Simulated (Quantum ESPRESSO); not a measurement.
# NdSb (P4/mmm): the Sb K absorption edge

Aim: the near-edge shape at the Sb K edge of NdSb (P4/mmm), and what the core hole does to it.

Calculated with Quantum ESPRESSO 7.5; X-ray absorption near-edge structure, plane-wave PAW PBE, one-electron final states by a Lanczos continued fraction, without spin-orbit coupling.

### Step 1. Starting point

It takes space group P4/mmm (No. 123, tetragonal). The conventional cell has a = 3.806 Å, b = 3.806 Å, c = 3.123 Å, α = 90.00°, β = 90.00°, γ = 90.00°. Nearest to Nd lie 8 Sb at 3.11 Å and 2 Nd at 3.12 Å. Sb has 8 Nd at 3.11 Å and 2 Sb at 3.12 Å nearest. Farther neighbours are not listed.

### Step 2. Ground state of the crystal

The ground state comes first: it tells whether the system has a gap, which decides how the excited electron is treated.

The PAW data sets are made with ld1.x, with reconstruction data.

File scf.in:

```
&control
   calculation='scf', prefix='x', pseudo_dir='../pp', outdir='tmp', tprnfor=.true.
/
&system
   ibrav=0, nat=2, ntyp=2, nbnd=12
   ecutwfc=40, ecutrho=230
   occupations='smearing', smearing='mv', degauss=0.015
/
&electrons
   conv_thr=2.0e-08, electron_maxstep=120
   mixing_beta=0.5
/
ATOMIC_SPECIES
Nd 1.0 Nd.pbe-spdn-kjpaw.UPF
Sb3 1.0 Sb.pbe-n-kjpaw.UPF
CELL_PARAMETERS angstrom
  3.80600000 0.00000000 0.00000000
  0.00000000 3.80600000 0.00000000
  0.00000000 0.00000000 3.12300000
ATOMIC_POSITIONS crystal
Nd   0.00000000 0.00000000 0.00000000
Sb3  0.50000000 0.50000000 0.50000000
K_POINTS automatic
7 7 9 0 0 0
```

Run with:

```
OMP_NUM_THREADS=1 mpirun --oversubscribe --bind-to none -np 4 pw.x -nk 4 -in scf.in > scf.out
```

What it wrote:

```text
     [... banner and references ...]
using ibrav=0 with symmetry is DISCOURAGED, use correct ibrav instead

     G-vector sticks info
     --------------------

     Using Slab Decomposition

     bravais-lattice index     =            0
     lattice parameter (alat)  =       7.1923  a.u.
     unit-cell volume          =     305.2855 (a.u.)^3
     number of atoms/cell      =            2
     number of atomic types    =            2
     number of electrons       =        16.00
     number of Kohn-Sham states=           12
     kinetic-energy cutoff     =      40.0000  Ry
     charge density cutoff     =     230.0000  Ry
     scf convergence threshold =      2.0E-08
     mixing beta               =       0.5000
     number of iterations used =            8  plain     mixing
     Exchange-correlation= SLA  PW   PBX  PBC
                           (   1   4   3   4   0   0   0)

     celldm(1)=   7.192298  celldm(2)=   0.000000  celldm(3)=   0.000000
     celldm(4)=   0.000000  celldm(5)=   0.000000  celldm(6)=   0.000000

     crystal axes: (cart. coord. in units of alat)
               a(1) = (   1.000000   0.000000   0.000000 )
               a(2) = (   0.000000   1.000000   0.000000 )
               a(3) = (   0.000000   0.000000   0.820547 )

     reciprocal axes: (cart. coord. in units 2 pi/alat)
               b(1) = (  1.000000  0.000000  0.000000 )
               b(2) = (  0.000000  1.000000  0.000000 )
               b(3) = (  0.000000  0.000000  1.218700 )

     PseudoPot. #1 for Nd:     Pseudo is Projector augmented-wave + core cor, Zval = 11.0

     PseudoPot. #2 for Sb:     Pseudo is Projector augmented-wave + core cor, Zval =  5.0

     atomic species   valence    mass     pseudopotential
     Nd               11.00     1.00000     Nd( 1.00)
     Sb3               5.00     1.00000     Sb( 1.00)

     16 Sym. Ops., with inversion, found

   Cartesian axes

     site n.     atom                  positions (alat units)
         1        Nd     tau(   1) = (   0.0000000   0.0000000   0.0000000  )
         2        Sb3    tau(   2) = (   0.5000000   0.5000000   0.4102733  )

     number of k points=    50  Marzari-Vanderbilt smearing, width (Ry)=  0.0150
                       cart. coord. in units 2pi/alat
        k(    1) = (   0.0000000   0.0000000   0.0000000), wk =   0.0045351
        k(    2) = (   0.0000000   0.0000000   0.1354111), wk =   0.0090703
        k(    3) = (   0.0000000   0.0000000   0.2708222), wk =   0.0090703
        k(    4) = (   0.0000000   0.0000000   0.4062333), wk =   0.0090703
        k(    5) = (   0.0000000   0.0000000   0.5416444), wk =   0.0090703
[...]
k(   48) = (   0.4285714   0.4285714   0.2708222), wk =   0.0362812
        k(   49) = (   0.4285714   0.4285714   0.4062333), wk =   0.0362812
        k(   50) = (   0.4285714   0.4285714   0.5416444), wk =   0.0362812

     Dense  grid:    18025 G-vectors     FFT dimensions: (  36,  36,  30)

     Smooth grid:    10479 G-vectors     FFT dimensions: (  30,  30,  24)

     Initial potential from superposition of free atoms

     starting charge      15.9740, renormalised to      16.0000
     Starting wfcs are   17 randomized atomic wfcs
     Checking if some PAW data can be deallocated...

     per-process dynamical memory:    33.6 Mb

     Self-consistent Calculation

     iteration #  1     ecut=    40.00 Ry     beta= 0.50
     Davidson diagonalization with overlap
     ethr =  1.00E-02,  avg # of iterations =  2.7

     Threshold (ethr) on eigenvalues was too large:
     Diagonalizing with lowered threshold

     Davidson diagonalization with overlap
     ethr =  2.01E-04,  avg # of iterations =  3.1

     total energy              =    -847.04940919 Ry
     estimated scf accuracy    <       0.03286583 Ry

     iteration #  2     ecut=    40.00 Ry     beta= 0.50
     Davidson diagonalization with overlap
     ethr =  2.05E-04,  avg # of iterations =  2.2

     total energy              =    -847.05500398 Ry
     estimated scf accuracy    <       0.00408937 Ry

     iteration #  3     ecut=    40.00 Ry     beta= 0.50
     Davidson diagonalization with overlap
     ethr =  2.56E-05,  avg # of iterations =  3.0

     total energy              =    -847.05564099 Ry
     estimated scf accuracy    <       0.00044493 Ry

     iteration #  4     ecut=    40.00 Ry     beta= 0.50
     Davidson diagonalization with overlap
     ethr =  2.78E-06,  avg # of iterations =  3.6

     total energy              =    -847.05568770 Ry
     estimated scf accuracy    <       0.00004554 Ry

     iteration #  5     ecut=    40.00 Ry     beta= 0.50
     Davidson diagonalization with overlap
     ethr =  2.85E-07,  avg # of iterations =  2.5

     total energy              =    -847.05569877 Ry
     estimated scf accuracy    <       0.00001406 Ry

     iteration #  6     ecut=    40.00 Ry     beta= 0.50
     Davidson diagonalization with overlap
     ethr =  8.79E-08,  avg # of iterations =  1.9

     total energy              =    -847.05570099 Ry
     estimated scf accuracy    <       0.00000032 Ry

     iteration #  7     ecut=    40.00 Ry     beta= 0.50
     Davidson diagonalization with overlap
     ethr =  1.99E-09,  avg # of iterations =  4.3

     total energy              =    -847.05570123 Ry
     estimated scf accuracy    <       0.00000009 Ry

     iteration #  8     ecut=    40.00 Ry     beta= 0.50
     Davidson diagonalization with overlap
     ethr =  5.55E-10,  avg # of iterations =  2.1

     End of self-consistent calculation

          k = 0.0000 0.0000 0.0000 (  1291 PWs)   bands (ev):

   -23.8443  -5.0117  -5.0117  -4.0084   2.2580  12.0022  12.5474  13.6909
    13.6909  16.5857  17.4548  19.1727

          k = 0.0000 0.0000 0.1354 (  1312 PWs)   bands (ev):

   -23.8150  -4.9755  -4.9755  -4.3224   2.5163  12.1483  12.8470  13.5626
    13.5626  16.3765  16.6792  18.7542

          k = 0.0000 0.0000 0.2708 (  1308 PWs)   bands (ev):

   -23.7396  -5.0354  -4.8819  -4.8819   3.2123  12.1025  12.5695  13.1259
    13.1259  16.5449  16.9355  18.4690

          k = 0.0000 0.0000 0.4062 (  1296 PWs)   bands (ev):

   -23.6517  -5.7462  -4.7722  -4.7722   4.2351  10.0521  12.5203  12.5203
    13.1902  17.2707  18.9185  18.9796

          k = 0.0000 0.0000 0.5416 (  1292 PWs)   bands (ev):

   -23.5930  -6.1693  -4.6987  -4.6987   5.3911   8.2476  12.1061  12.1061
    13.7609  17.5244  18.4214  20.1433

[...]
k = 0.4286 0.4286 0.2708 (  1294 PWs)   bands (ev):

   -23.6764  -5.3201  -5.3053  -4.8514   4.1340  10.1888  10.3082  13.4801
    15.5679  16.8235  17.0505  19.5055

          k = 0.4286 0.4286 0.4062 (  1316 PWs)   bands (ev):

   -23.5924  -5.5148  -5.1726  -5.1622   5.0177   9.5542   9.6484  11.1880
    16.8635  17.2367  18.0574  19.9694

          k = 0.4286 0.4286 0.5416 (  1320 PWs)   bands (ev):

   -23.5363  -5.9132  -5.0748  -5.0650   6.0384   8.7595   9.2212   9.7895
    17.2613  17.5791  19.7842  20.4036

     the Fermi energy is    13.8274 ev

!    total energy              =    -847.05570125 Ry
     total all-electron energy =    -32211.480265 Ry
     estimated scf accuracy    <          3.4E-09 Ry
     smearing contrib. (-TS)   =      -0.00003767 Ry
     internal energy E=F+TS    =    -847.05566358 Ry

     The total energy is F=E-TS. E is the sum of the following terms:
     one-electron contribution =       3.62171768 Ry
     hartree contribution      =       8.66718890 Ry
     xc contribution           =     -81.59102668 Ry
     ewald contribution        =     -74.32462507 Ry
     one-center paw contrib.   =    -703.42891842 Ry

     convergence has been achieved in   8 iterations

     Forces acting on atoms (cartesian axes, Ry/au):

     atom    1 type  1   force =     0.00000000    0.00000000    0.00000000
     atom    2 type  2   force =     0.00000000    0.00000000    0.00000000

     Total force =     0.000000     Total SCF correction =     0.000000

     XML data file, charge density, pseudopotentials, collected wavefunctions

=------------------------------------------------------------------------------=
   JOB DONE.
=------------------------------------------------------------------------------=
```

Wall time 4.6 s (4 MPI ranks of AMD EPYC 9R14 (Zen 4), shared host); peak memory 0.08 GiB.

Absorbing atoms carry a label of their own (element plus a letter or digit), as the spectrum program needs them as separate species.

The mesh shows no gap, so the system is treated as a metal and the core electron is put at the Fermi level (neutral cell).

### Step 3. Spectrum without a core hole, Sb atom 2

This cheap baseline ignores the attraction of the hole: it shows the absorber's empty states as they are in the ground state.

The absorber has 8 Nd at 3.11 Å and 2 Sb at 3.12 Å (10-fold, site symmetry 4/mmm).

File xspectra.in:

```
&input_xspectra
   calculation='xanes_dipole', edge='K'
   prefix='x', outdir='tmp', xiabs=2, xe0=13.8274
   xonly_plot=.false., x_save_file='xanes.sav'
   xniter=3000, xcheck_conv=20, xerror=0.005
   xcoordcrys=.false., xepsilon(1)=1, xepsilon(2)=0, xepsilon(3)=0
/
&plot
   xnepoint=501, xemin=-10, xemax=70, terminator=.true., cut_occ_states=.true.
   xgamma=0.4
/
&pseudos
   filecore='../Sb.wfc'
/
&cut_occ
   cut_desmooth=0.1, cut_stepl=0.05, cut_stepu=0.05, cut_ierror=1e-5
/
6 6 8 0 0 0
```

Run with:

```
OMP_NUM_THREADS=1 mpirun --oversubscribe --bind-to none -np 4 xspectra.x -nk 4 -in xspectra.in > xspectra.out
```

What it wrote:

```text
     [... banner and references ...]
Reading input_file

     calculation: xanes_dipole

     xepsilon  [cartesian coordinates]:   1.000000   0.000000   0.000000

     xonly_plot: FALSE
        => complete calculation: Lanczos + spectrum plot

     filecore (core-wavefunction file): ../Sb.wfc

     main plot parameters:
        cut_occ_states: TRUE
        gamma_mode:  constant
        -> using xgamma [eV]:  0.40
        xemin [eV]: -10.00
        xemax [eV]:  70.00
        xnepoint:  501
        xe0 [eV]:  13.827400 (energy zero read in input file)

[...]
x_save_file name:
     ->  xanes.sav
     x_save_file version:  2

     ... End STEP 1 ...

     ... Begin STEP 2 ...

     The spectrum is calculated using the following parameters:
        xe0 [eV]:   13.8274
        the occupied states are elimintate from the spectrum
        xemin [eV]: -10.00
        xemax [eV]:  70.00
        xnepoint:  501
        constant broadening parameter [eV]:    0.400
        Core level energy [eV]: -0.3049E+05
         (from electron binding energy of neutral atoms in X-ray data booklet)

     Cross-section successfully written in xanes.dat

     ... End STEP 2 ...

                                END JOB XSpectra
```

Wall time 21 s (4 MPI ranks); peak memory 0.07 GiB; 81 s of CPU time.

The core hole lives too briefly for so narrow a line (tabulated full width 9.2 eV). The run keeps xgamma small, and the tables are broadened afterwards: Lorentzian half width 4.58 eV (not a setting of the program: the run's 0.4 eV curve was folded afterwards with a further Lorentzian).

The Sb K spectrum, Sb atom 2, no core hole (energy from the energy zero of the input (xe0, at the border of filled and empty states); intensity scaled to a mean of 1 over the first 20 eV; folded afterwards to Lorentzian half width 4.58 eV; the points at xe0, where the cut of filled states can leave a spike, are interpolated; polarised curves are means over the symmetry-equivalent atoms):

```
E (eV)  isotropic  ε ⊥ c  ε ∥ c
  -2.0       0.43   0.36   0.56
  -1.0       0.50   0.42   0.67
   0.0       0.59   0.49   0.78
   1.0       0.68   0.57   0.89
   2.0       0.77   0.66   0.98
   3.0       0.85   0.75   1.05
   4.0       0.92   0.84   1.10
   5.0       0.99   0.92   1.13
   6.0       1.04   0.99   1.15
   7.0       1.08   1.05   1.15
   8.0       1.10   1.08   1.13
   9.0       1.10   1.10   1.10
  10.0       1.09   1.10   1.06
  11.0       1.08   1.09   1.04
  12.0       1.06   1.08   1.02
  13.0       1.05   1.08   1.01
  14.0       1.05   1.07   1.01
  15.0       1.05   1.07   1.02
  16.0       1.06   1.06   1.04
  17.0       1.06   1.06   1.06
  18.0       1.07   1.06   1.08
  19.0       1.07   1.06   1.10
  20.0       1.07   1.05   1.11
  21.0       1.06   1.04   1.11
  22.0       1.06   1.03   1.11
  23.0       1.05   1.02   1.10
  24.0       1.03   1.01   1.09
  25.0       1.02   1.00   1.07
  26.0       1.02   1.00   1.06
  27.0       1.01   1.00   1.04
  28.0       1.01   1.00   1.03
  29.0       1.01   1.00   1.02
  30.0       1.00   1.00   1.00
  31.0       1.00   1.00   0.99
  32.0       0.99   1.00   0.97
```

Main maxima below 30 eV (height): 8.6 eV (1.10) and 19.4 eV (1.07). A K edge sees empty p states on the absorber.

### Step 4. Reference energy of the supercell

The photon energy needs a difference of total energies, so the cell and mesh of the coming hole run are first run without a hole.

File scf.in:

```
&control
   calculation='scf', prefix='x', pseudo_dir='../pp', outdir='tmp', tprnfor=.true.
/
&system
   ibrav=0, nat=8, ntyp=2, nbnd=39
   ecutwfc=40, ecutrho=230
   occupations='smearing', smearing='mv', degauss=0.015
/
&electrons
   conv_thr=8.0e-08, electron_maxstep=120
   mixing_beta=0.5
/
ATOMIC_SPECIES
Nd 1.0 Nd.pbe-spdn-kjpaw.UPF
Sb 1.0 Sb.pbe-n-kjpaw.UPF
CELL_PARAMETERS angstrom
  -3.80600000 -3.80600000 -3.12300000
  3.80600000 3.80600000 -3.12300000
  3.80600000 -3.80600000 -3.12300000
ATOMIC_POSITIONS crystal
Nd   0.00000000 0.00000000 0.00000000
Nd   0.50000000 0.50000000 0.00000000
Nd   0.50000000 0.00000000 0.50000000
Nd   0.00000000 0.50000000 0.50000000
Sb   0.50000000 0.00000000 0.00000000
Sb   0.00000000 0.50000000 0.00000000
Sb   0.00000000 0.00000000 0.50000000
Sb   0.50000000 0.50000000 0.50000000
K_POINTS automatic
5 5 5 0 0 0
```

Run with:

```
OMP_NUM_THREADS=1 mpirun --oversubscribe --bind-to none -np 4 pw.x -nk 4 -in scf.in > scf.out
```

What it wrote:

```text
     [... banner and references ...]
[banner, memory and clock lines left out]
Found identity + ( -0.5000 -0.5000  0.0000) symmetry
     This is a supercell, fractional translations are disabled
     using ibrav=0 with symmetry is DISCOURAGED, use correct ibrav instead

     G-vector sticks info

     bravais-lattice index     =            0
     lattice parameter (alat)  =      11.7596  a.u.
     unit-cell volume          =    1221.1419 (a.u.)^3
[...]
atom    1 type  1   force =     0.00000000    0.00000000    0.00000000
     atom    2 type  1   force =     0.00000000    0.00000000    0.00000000
     atom    3 type  1   force =     0.00000000    0.00000000    0.00000000
[...]
atom    7 type  2   force =     0.00000000   -0.00000000    0.00000000
     atom    8 type  2   force =     0.00000000    0.00000000    0.00000000

     Total force =     0.000000     Total SCF correction =     0.000000

     XML data file, charge density, pseudopotentials, collected wavefunctions
[key lines of the parts left out:]
!    total energy              =   -3388.22377855 Ry
the Fermi energy is    13.8295 ev
convergence has been achieved in   8 iterations
```

Elapsed: 24 s, on 4 MPI ranks; peak memory 0.18 GiB.

Reference energy: -1753038.075 eV with the cores included.

### Step 5. The atom with a core hole

The final state has one core electron fewer, so a PAW data set is made for an atom with that hole.

File Sb.pbe-n-kjpaw-1sch.ld1.in:

```
&input
   title='Sb', zed=51., rel=1, iswitch=3, dft='PBE',
   config='1s1 2s2 2p6 3s2 3p6 3d10 4s2 4p6 5s2 5p4 4d10 5d-1'
/
&inputp
   file_pseudopw='Sb.pbe-n-kjpaw-1sch.UPF', author='',
   lpaw=.true.,
   pseudotype=3,
   lloc=-1,
   rcloc=2.1,
   which_augfun='PSQ',
   rmatch_augfun_nc=.true.,
   nlcc=.true.,
   new_core_ps=.true.,
   rcore=2.0,
   tm=.true.,
   zval=6,
   lgipaw_reconstruction=.true., use_paw_as_gipaw=.true.
/
6
5S  1  0  2.00  0.00  1.70  2.10  0.0
5S  1  0  0.00  6.30  1.70  2.10  0.0
5P  2  1  4.00  0.00  1.70  2.50  0.0
5P  2  1  0.00  6.30  1.70  2.50  0.0
5D  3  2  0.00  0.50  1.70  2.60  0.0
5D  3  2  0.00  4.30  1.70  2.60  0.0
```

Run with:

```
ld1.x < Sb.pbe-n-kjpaw-1sch.ld1.in > Sb.pbe-n-kjpaw-1sch.ld1.out
```

What it wrote:

```text
     [... banner and references ...]
PAW data will be used for GIPAW calculation
     --------------------------- All-electron run ----------------------------

     Sb
     scalar relativistic calculation

     atomic number is 51.00
     dft =PBE   lsd =0 sic =0 latt =0  beta=0.20 tr2=1.0E-14
     Exchange-correlation= PBE
                           (   1   4   3   4   0   0   0)
     mesh =1243 r(mesh) =  98.80758 a.u. xmin = -7.00 dx = 0.01250
     1 Ry =  13.60569312 eV, c = 137.03599908

     n l     nl                  e(Ry)          e(Ha)          e(eV)
     1 0     1S 1( 1.00)     -2277.1292     -1138.5646    -30981.9213
     2 0     2S 1( 2.00)      -352.1025      -176.0512     -4790.5979
     2 1     2P 1( 6.00)      -319.4319      -159.7160     -4346.0928
[...]
3 2     3D 1(10.00)       -41.2621       -20.6311      -561.3996
[...]
4 2     4D 1(10.00)        -3.0822        -1.5411       -41.9351

     final scf error:  6.5E-15 reached in  28 iterations

     Etot =  -10712.111306 Ry,   -5356.055653 Ha, -145745.699128 eV

     Ekin =   11121.734385 Ry,    5560.867192 Ha,  151318.905033 eV
     Encl =  -26420.086144 Ry,  -13210.043072 Ha, -359463.584359 eV
     Eh   =    4892.541260 Ry,    2446.270630 Ha,   66566.414979 eV
     Exc  =    -306.300807 Ry,    -153.150403 Ha,   -4167.434781 eV

     normalization and overlap integrals

     s(1S/1S) =  1.000000  <r> =   0.0282  <r2> =    0.0011  r(max) =   0.0182
     s(1S/2S) = -0.014088
     s(1S/3S) = -0.005935
     s(1S/4S) = -0.002688
[...]
s(2S/2S) =  1.000000  <r> =   0.1209  <r2> =    0.0172  r(max) =   0.1021
[...]
s(2P/2P) =  1.000000  <r> =   0.1050  <r2> =    0.0135  r(max) =   0.0815
[...]
Ekin =   11121.734385 Ry,    5560.867192 Ha,  151318.905033 eV
     Encl =  -26420.086144 Ry,  -13210.043072 Ha, -359463.584359 eV
     Eh   =    4892.541260 Ry,    2446.270630 Ha,   66566.414979 eV
     Exc  =    -306.300807 Ry,    -153.150403 Ha,   -4167.434781 eV

     normalization and overlap integrals

[...]
s(3S/5S) = -0.000368
[...]
s(3P/5P) = -0.000255
     s(3D/3D) =  1.000000  <r> =   0.2966  <r2> =    0.1042  r(max) =   0.2389
     s(3D/4D) = -0.000623
     s(4S/4S) =  1.000000  <r> =   0.7694  <r2> =    0.6691  r(max) =   0.7087
     s(4S/5S) = -0.000232
     s(4P/4P) =  1.000000  <r> =   0.8219  <r2> =    0.7703  r(max) =   0.7358
     s(4P/5P) = -0.000160
     s(5S/5S) =  1.000000  <r> =   2.1008  <r2> =    5.0147  r(max) =   1.8097
     s(5P/5P) =  1.000000  <r> =   2.6710  <r2> =    8.2812  r(max) =   2.1829
     s(4D/4D) =  1.000000  <r> =   0.9703  <r2> =    1.1072  r(max) =   0.8132

     ------------------------ End of All-electron run ------------------------

     ---------------------- Testing the pseudopotential ----------------------

     Sb
     scalar relativistic calculation

     atomic number is 51.00   valence charge is  6.00
     dft = SLA  PW   PBX  PBC   lsd =0 sic =0 latt =0  beta=0.20 tr2=1.0E-14
     mesh =1243 r(mesh) =  98.80758 xmin = -7.00 dx = 0.01250

     n l     nl             e AE (Ry)        e PS (Ry)    De AE-PS (Ry)
     1 0     5S   1( 2.00)       -1.09360       -1.09360        0.00000
     2 1     5P   1( 4.00)       -0.43906       -0.43906        0.00000

     eps = 1.1E-15  iter =  3

     Etot =  -10712.111306 Ry,   -5356.055653 Ha, -145745.699128 eV
     Etotps =  -317.613216 Ry,    -158.806608 Ha,   -4321.347948 eV

     Ekin =      33.256856 Ry,      16.628428 Ha,     452.482571 eV
     Encl =     -57.721623 Ry,     -28.860811 Ha,    -785.342687 eV
     Ehrt =      13.152356 Ry,       6.576178 Ha,     178.946913 eV
     Ecxc =    -306.300804 Ry,    -153.150402 Ha,   -4167.434746 eV
     (Ecc =      -6.718016 Ry,      -3.359008 Ha,     -91.403259 eV)

     ---------------------- End of pseudopotential test ----------------------
```

Run time: 1.2 s. Hardware: 1 MPI rank; peak memory 0.13 GiB.

Removing the core electron and adding it to the valence shell costs the free atom 30623.6 eV.

[end of part 1 of 4]

[Banner, clock and machine lines of the logs are left out without a mark of their own.]

[Logs are printed without paths, hosts, clocks, repeated set-up lines and the standing remarks that a program may print on its own settings, such as how far it seeks lower states.]

[Hosts, paths, dates, database ids (printed as entryN), source tags and the programs' standing remarks are cut or masked in the printed files.]

[Lists of maxima count a maximum above −3 eV only where it reaches 4 % of the highest in the window and stands out from its surroundings by 2 % of it (1.5 % where it reaches 55 %); shoulders and weaker maxima are passed over, and of the rest the first, up to two pre-edge ones and the few strongest are named.]
